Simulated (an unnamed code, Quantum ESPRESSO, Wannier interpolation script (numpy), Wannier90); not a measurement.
# PdPt in the unnamed code and in Quantum ESPRESSO with Wannier90, part 2 of 2

The same cell of PdPt goes through two programs. Which numbers are robust?

unnamed code, and Quantum ESPRESSO with Wannier90; PBE, plane waves, spinors with spin–orbit coupling; Wannier interpolation.

So far. Step 4 (Berry-phase sums): On the meshes from coarse to fine the spin Hall component z:xy at 300 K reads 2126, 2203 and 2219 (hbar/e) S/cm. The last step changes it by under 1 %, so at the Fermi energy the sum has settled for this model. Step 5 (Self-consistent run, Quantum ESPRESSO): The run, held to time reversal, converged; its Fermi energy lies at 21.37 eV on this program's zero.

In doubt: a PseudoDojo file used here is known to give poor structures and forces (step 9), which bears on pressures, cells, forces and phonons.

## (9) Sums over the zone

Level of this step: Wannier interpolation of PBE plane-wave DFT on spinors with spin-orbit coupling, PseudoDojo norm-conserving fully relativistic potentials; rigid bands, intrinsic parts (Wannier interpolation script (numpy)).

The same sums are made on Wannier90's model.

A script takes Wannier90's subspace and gauge as they are, with no iterations of its own, and reads the exact spin matrices. Pairs of states closer than 0.02 eV are damped in the spin and orbital sums (the key broadening serves the optics alone). Meshes are rounded to multiples of the Wannier mesh, and the results are averaged over the point group, which imposes its zeros and equalities. 

File berry.in:

```
seed = w
model = wannier90
reduce_mesh = true
fermi_energy = 21.37107
temperature = 300
threads = 4
electrons = 20
meshes = 18 18 18  42 42 42  66 66 66
outer_window = 12.25 64.24
frozen_window = 12.25 24.37
broadening = 0.2
```

Launch:

```sh
$ python berry.py berry.in
```

The program printed:

```text
Wannier interpolation of Berry-phase quantities

 bands 74, functions 36, k-points 216 (6 6 6), neighbours 8
 states in the outer window: 66 to 72; frozen: 20 to 24
 subspace: Omega_I = 27.5717 A^2 [...]; least singular value of the projections 1.36e-01; [...]; share on the trial orbitals 0.9943
 total spread 35.7471 A^2
   n      centre (A)                     spread (A^2)
   1   -0.5629    0.3266    0.3097     1.1139
   2    0.5314    0.2356    0.4298     1.1240
   3   -0.1928    0.1036   -0.6766     1.1718
   4    0.3552    0.0856   -0.5953     1.1342
   5    0.6415    0.2436    0.2406     1.0984
   6   -0.5945    0.2330    0.3247     1.0914
[...]
sums are averaged over 24 operations of the point group (12 with time reversal)
 Fermi level of the model for 20 electrons at 300 K: 21.3731 eV (+2 meV from the typed one)
 model ready after 16 s

 anomalous Hall conductivity at the Fermi level (S/cm)
   mesh            T = 0: yz          zx          xy    |  T: yz          zx          xy       seconds   points summed
   18   18   18          0.0         0.0         0.0  |         0.0         0.0         0.0       5.0      5832
   42   42   42          0.0         0.0         0.0  |         0.0         0.0         0.0       6.8      9504
   66   66   66          0.0         0.0         0.0  |         0.0         0.0         0.0      20.8     31536
 mesh 18 18 18: spin Hall z:xy x:yz y:zx    2102.8    1876.7    1689.3; orbital    -390.1    -480.3   -1049.1; Nernst   0.000   0.000   0.000
 mesh 42 42 42: spin Hall z:xy x:yz y:zx    2202.7    1900.2    1765.1; orbital    -765.2    -457.4   -1082.8; Nernst   0.000   0.000   0.000
 mesh 66 66 66: spin Hall z:xy x:yz y:zx    2204.0    1930.0    1753.8; orbital    -516.1    -412.3   -1002.2; Nernst   0.000   0.000   0.000
 largest part removed by the averaging on the shifted mesh 18 18 18 (noise of model and mesh): ahc 4, shc 70, ohc 177

 at the Fermi level, T = 300 K: states below 19.995, density of states 3.433 /eV a cell
[...]
plasma energies xx yy zz (eV):    6.782    6.782    5.826
[...]
spin Hall conductivity ((hbar/e) S/cm); rows current, columns field
   x       -95.2        0.0        0.0
             0.0       95.2     1930.0
             0.0    -1753.8        0.0
   y         0.0       95.2    -1930.0
            95.2        0.0        0.0
          1753.8        0.0        0.0
   z         0.0     2204.0        0.0
         -2204.0        0.0        0.0
             0.0        0.0        0.0
 orbital (atom-centred) Hall conductivity ((hbar/e) S/cm); rows current, columns field
   x       -49.5        0.0        0.0
             0.0       49.5     -412.3
             0.0     1002.2        0.0
   y         0.0       49.5      412.3
            49.5        0.0        0.0
         -1002.2        0.0        0.0
   z         0.0     -516.1        0.0
           516.1        0.0        0.0
             0.0        0.0        0.0
[...]
done after 49 s
```

Run time: 49 s. Hardware: 4 threads of AMD EPYC 7B13 (Zen 3), shared host; peak memory 0.74 GiB; 2.7 min of CPU time.

The model follows the run's bands within 1.5 eV of the Fermi energy to 3.6 meV r.m.s. and 22 meV at worst, inside the 50 and 400 meV that were set as limits.

On the meshes from coarse to fine the spin Hall component z:xy at 300 K reads 2103, 2203 and 2204 (hbar/e) S/cm. The last step changes it by under 1 %, so at the Fermi energy the sum has settled for this model.

## (10) The two chains compared

Potentials: PAW in the unnamed code, norm-conserving in Quantum ESPRESSO. Cutoffs 420 and 966 eV, self-consistent meshes 9×9×9 and 9×9×9, smearing 0.05 and 0.05 eV.

| quantity | unnamed code | Quantum ESPRESSO |
| --- | --- | --- |
| spin Hall conductivity ((hbar/e) S/cm) | 2219 | 2204 |
| miss along the path near the Fermi energy, r.m.s. (eV) | 0.002743 | 0.0036 |

The runs together, line z:xy. Spin Hall conductivity, z:xy against shift of the Fermi energy, zero at the neutral filling; values in (hbar/e) S/cm:

| shift of the Fermi energy (eV) | unnamed code | Quantum ESPRESSO |
| --- | --- | --- |
| -1.50 | -226 | -229 |
| -1.35 | -384 | -392 |
| -1.20 | 64.7 | 55.4 |
| -1.05 | 238 | 228 |
| -0.95 | 326 | 315 |
| -0.80 | 513 | 510 |
| -0.65 | 718 | 733 |
| -0.50 | 1051 | 1055 |
| -0.35 | 1719 | 1686 |
| -0.20 | 2248 | 2205 |
| -0.05 | 2288 | 2261 |
| 0.00 | 2219 | 2204 |
| 0.05 | 2151 | 2147 |
| 0.20 | 1812 | 1838 |
| 0.35 | 1476 | 1488 |
| 0.50 | 1202 | 1222 |
| 0.65 | 991 | 1004 |
| 0.80 | 799 | 806 |
| 0.95 | 646 | 651 |
| 1.05 | 581 | 585 |
| 1.20 | 495 | 494 |
| 1.35 | 432 | 431 |
| 1.50 | 378 | 375 |

## (11) By hand

The volume an atom is 15.12 Å³, and its cube root, d = 2.47 Å, serves as a length scale. One conductance quantum over that length gives (e²/h)/d = 3.874×10⁻⁵ S / 2.47×10⁻⁸ cm = 1568 S/cm. The computed 2204 (ħ/e) × S/cm is 1.41 of that. For a sample with a resistivity of 50 μΩ cm (σ = 2×10⁴ S/cm, a value assumed for the example) the spin Hall angle, θ = (2e/ħ) σ_s/σ, would be 2 × 2204/20000 = 22 %; authors who leave out the factor 2 quote half of that.

## (12) Outcome

```yaml
spin_hall_conductivity_dft: 2219 (hbar/e) S/cm
spin_hall_conductivity_quantum_espresso: 2204 (hbar/e) S/cm
```

What this shows: The spin Hall conductivities, 2219 and 2204, differ by 0.68 % of the larger. Along the transition series the intrinsic spin Hall conductivity tends to be negative up to about seven s and d electrons an atom and positive beyond, following the sign of L·S. This crystal has 10, and its sign follows the trend. Over the scan the two curves (z:xy) lie furthest apart at a shift of -0.30 eV (1958 against 1911), which is 2.0 % of the larger curve's peak. Both models are summed by one script on like meshes, so this tests the states and the Wannier functions, not the sum. The spin operators differ too: projected for the unnamed code, exact for Quantum ESPRESSO. postw90, at 0 K, on coarse meshes and at the typed Fermi energy, gives a spin Hall component z:xy of 2526 on 18×18×18; sums at 0 K on such meshes scatter, so these are rough checks. The orbital Hall values in the logs, 1179 and -516, rest on different operators (the key l_leaves_out is set in one alone) and can't be compared. Only the intrinsic part is computed; wherever there are carriers, scattering adds side-jump and skew parts of either sign. The cell comes from a database of computed structures and need not be a phase that has been made.

[Logs and program files are shortened in this print: banners, set-up blocks, solver, clock and traceback lines can be left out without a mark of their own.]

[Logs are printed without paths, hosts, clocks, repeated set-up lines and the standing remarks that a program may print on its own settings, such as how far it seeks lower states.]

[Hosts, paths, dates, database ids (printed as entryN), source tags and the programs' standing remarks are cut or masked in the printed files.]

[Where a cell is said to come from a database of computed structures, the database is the Materials Project.]

[Lattice constants of own cells that a recipe calls measured were typed without a cited source.]

[This study's Quantum ESPRESSO runs used version 7.5.]
